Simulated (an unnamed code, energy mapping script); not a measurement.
**EuZn: energy mapping under PBE+U (6 eV)**

How strongly do the moments of EuZn couple under PBE+U (6 eV)? The plan is to run several orders and fit a Heisenberg model.

Main program and level: unnamed code; PBE with U = 6 eV on Eu f, ortho-atomic projectors; plane waves, U on orthogonalised atomic orbitals unless named otherwise, collinear spin, no spin–orbit coupling.

Report form: the programs' logs are mostly left out.

### 1. The structure

Symmetry: Pm-3m, No. 221, cubic system. The conventional cell has a = 3.808 Å, b = 3.808 Å, c = 3.808 Å, α = 90.00°, β = 90.00°, γ = 90.00°. Eu has 8 Zn at 3.30 Å nearest. Zn has 8 Eu at 3.30 Å nearest. Farther neighbours are not listed.

A Hubbard U penalises fractional filling of the shell. It raises the cost of virtual hops to the neighbours, so couplings that rest on such hops usually weaken.

### 2. Order 1: parallel, cell A of 4 atoms

The parallel order is the zero of energy for this cell and mesh.

File input.yaml:

```yaml
crystal:
  lattice:
    - [3.808, 0.0, 0.0]
    - [0.0, 3.808, 0.0]
    - [0.0, 0.0, 7.616]
  atoms:
    - { symbol: Eu, position: [0.0, 0.0, 0.0], spin: 7.0 }
    - { symbol: Eu, position: [0.0, 0.0, 0.5], spin: 7.0 }
    - { symbol: Zn, position: [0.5, 0.5, 0.25] }
    - { symbol: Zn, position: [0.5, 0.5, 0.75] }
magnetization:
  spin_polarized: true
kpoints:
  mp_grid: { grid: [10, 10, 5] }
hamiltonian:
  xc: pbe
  hubbard:
    sites: [{ species: Eu, l: f, u_eff: 6.0 }]
    projectors: ortho-atomic
scf:
  occupations: { method: fermi_dirac, width: 0.1 }
  max_iter: 4
output:
  eigenvalues: true
```

The run is started by

```bash
> dft run input.yaml --threads 4 --pin off --max-ram 8192MiB --backend cpu --events-out ev --progress --plain --runs-dir out
```

Run time: 11 s. Hardware: 4 threads of Arm Neoverse V2, shared host; peak memory 0.73 GiB.

The run stopped without converging, so none of its numbers is a property of the system.

The program's message: “Error: The SCF iterations of this step reached `scf.max_iter` = 4, one limit on all its SCFs together (except those of a hybrid's exchange cycles): 4 were made. To continue, set `scf.max_iter` higher. …”

The fault put into the input: too few SCF iterations.

### 3. Run 2 (parallel; cell B, 4 atoms)

A new cell needs its own zero of energy.

input.yaml, the sections that differ from step 2:

```yaml
crystal:
  lattice:
    - [-3.808, 0.0, 0.0]
    - [0.0, 3.808, 3.808]
    - [0.0, 3.808, -3.808]
  atoms:
    - { symbol: Eu, position: [0.0, 0.0, 0.0], spin: 7.0 }
    - { symbol: Eu, position: [0.0, 0.5, 0.5], spin: 7.0 }
    - { symbol: Zn, position: [0.5, 0.5, 0.0] }
    - { symbol: Zn, position: [0.5, 0.0, 0.5] }
kpoints:
  mp_grid: { grid: [10, 7, 7] }
# magnetization, hamiltonian, scf, output: as in step 2
```

Elapsed: 9.9 s, on 4 threads; peak memory 0.71 GiB.

The program's message: “Error: The SCF iterations of this step reached `scf.max_iter` = 4, one limit on all its SCFs together (except those of a hybrid's exchange cycles): 4 were made. To continue, set `scf.max_iter` higher. …”

The fault put into the input: too few SCF iterations.

### 4. Order 3: parallel, cell C of 4 atoms

input.yaml, the sections that differ from step 3:

```yaml
crystal:
  lattice:
    - [-3.808, 0.0, -3.808]
    - [0.0, -3.808, -3.808]
    - [-3.808, -3.808, 0.0]
  atoms:
    - { symbol: Eu, position: [0.5, 0.5, 0.5], spin: 7.0 }
    - { symbol: Eu, position: [0.0, 0.0, 0.0], spin: 7.0 }
    - { symbol: Zn, position: [0.25, 0.25, 0.25] }
    - { symbol: Zn, position: [0.75, 0.75, 0.75] }
kpoints:
  mp_grid: { grid: [9, 9, 9] }
# magnetization, hamiltonian, scf, output: as in step 3
```

It took 6.1 s on 4 threads; peak memory 0.57 GiB.

The program's message: “Error: The SCF iterations of this step reached `scf.max_iter` = 4, one limit on all its SCFs together (except those of a hybrid's exchange cycles): 4 were made. To continue, set `scf.max_iter` higher. …”

The fault put into the input: too few SCF iterations.

### 5. Parallel start in cell D (6 atoms)

input.yaml, the sections that differ from step 4:

```yaml
crystal:
  lattice:
    - [3.808, 0.0, 3.808]
    - [0.0, -3.808, -3.808]
    - [3.808, 3.808, -3.808]
  atoms:
    - { symbol: Eu, position: [0.0, 0.0, 0.0], spin: 7.0 }
    - { symbol: Eu, position: [0.333333333, 0.666666667, 0.666666667], spin: 7.0 }
    - { symbol: Eu, position: [0.666666667, 0.333333333, 0.333333333], spin: 7.0 }
    - { symbol: Zn, position: [0.333333333, 0.666666667, 0.166666667] }
    - { symbol: Zn, position: [0.666666667, 0.333333333, 0.833333333] }
    - { symbol: Zn, position: [0.0, 0.0, 0.5] }
kpoints:
  mp_grid: { grid: [8, 8, 6] }
# magnetization, hamiltonian, scf, output: as in step 4
```

The job ended after 22 s (4 threads; peak memory 1.1 GiB).

The program's message: “Error: The SCF iterations of this step reached `scf.max_iter` = 4, one limit on all its SCFs together (except those of a hybrid's exchange cycles): 4 were made. To continue, set `scf.max_iter` higher. …”

The fault put into the input: too few SCF iterations.

### 6. Parallel start in cell E (6 atoms)

The parallel order again, as the reference for this cell.

input.yaml, the sections that differ from step 5:

```yaml
crystal:
  lattice:
    - [-3.808, 0.0, 0.0]
    - [0.0, 3.808, 3.808]
    - [0.0, 3.808, -7.616]
  atoms:
    - { symbol: Eu, position: [0.0, 0.0, 0.0], spin: 7.0 }
    - { symbol: Eu, position: [0.0, 0.333333333, 0.666666667], spin: 7.0 }
    - { symbol: Eu, position: [0.0, 0.666666667, 0.333333333], spin: 7.0 }
    - { symbol: Zn, position: [0.5, 0.5, 0.0] }
    - { symbol: Zn, position: [0.5, 0.833333333, 0.666666667] }
    - { symbol: Zn, position: [0.5, 0.166666667, 0.333333333] }
kpoints:
  mp_grid: { grid: [10, 8, 8] }
# magnetization, hamiltonian, scf, output: as in step 5
```

Run time: 56 s. Hardware: 4 threads; peak memory 2.1 GiB.

The run stopped without converging, so none of its numbers is a property of the system.

The program's message: “Error: The SCF iterations of this step reached `scf.max_iter` = 4, one limit on all its SCFs together (except those of a hybrid's exchange cycles): 4 were made. To continue, set `scf.max_iter` higher. …”

The fault put into the input: too few SCF iterations.

### 7. The fit

Each energy difference is a sum of couplings weighted by the pairs that the order reverses. A few near shells are fitted to the differences by least squares. Energies are those extrapolated to zero occupation width, not the free energies F.

No pair of orders in one cell converged with its signs kept, so no coupling can be fitted.

### 8. What came out

| Item | Value |
| --- | --- |
| couplings | not obtained |

What this shows: The runs did not converge or finish, so there are no energies to compare. The fault in the inputs: too few SCF iterations.

1 further run of the session is left out of this account and of its counts and ranges: runs hit by known faults of a program or its files, repeats, responses too ill-conditioned to give a U, cells squeezed past sense, harmless faults, or fits whose shells could not be counted again from the structure.

[Logs and program files are shortened in this print: banners, set-up blocks, solver, clock and traceback lines can be left out without a mark of their own.]

[Logs are printed without paths, hosts, clocks, repeated set-up lines and the standing remarks that a program may print on its own settings, such as how far it seeks lower states.]

[Hosts, paths, dates, database ids (printed as entryN), source tags and the programs' standing remarks are cut or masked in the printed files.]

[Where a cell is said to come from a database of computed structures, the database is the Materials Project.]
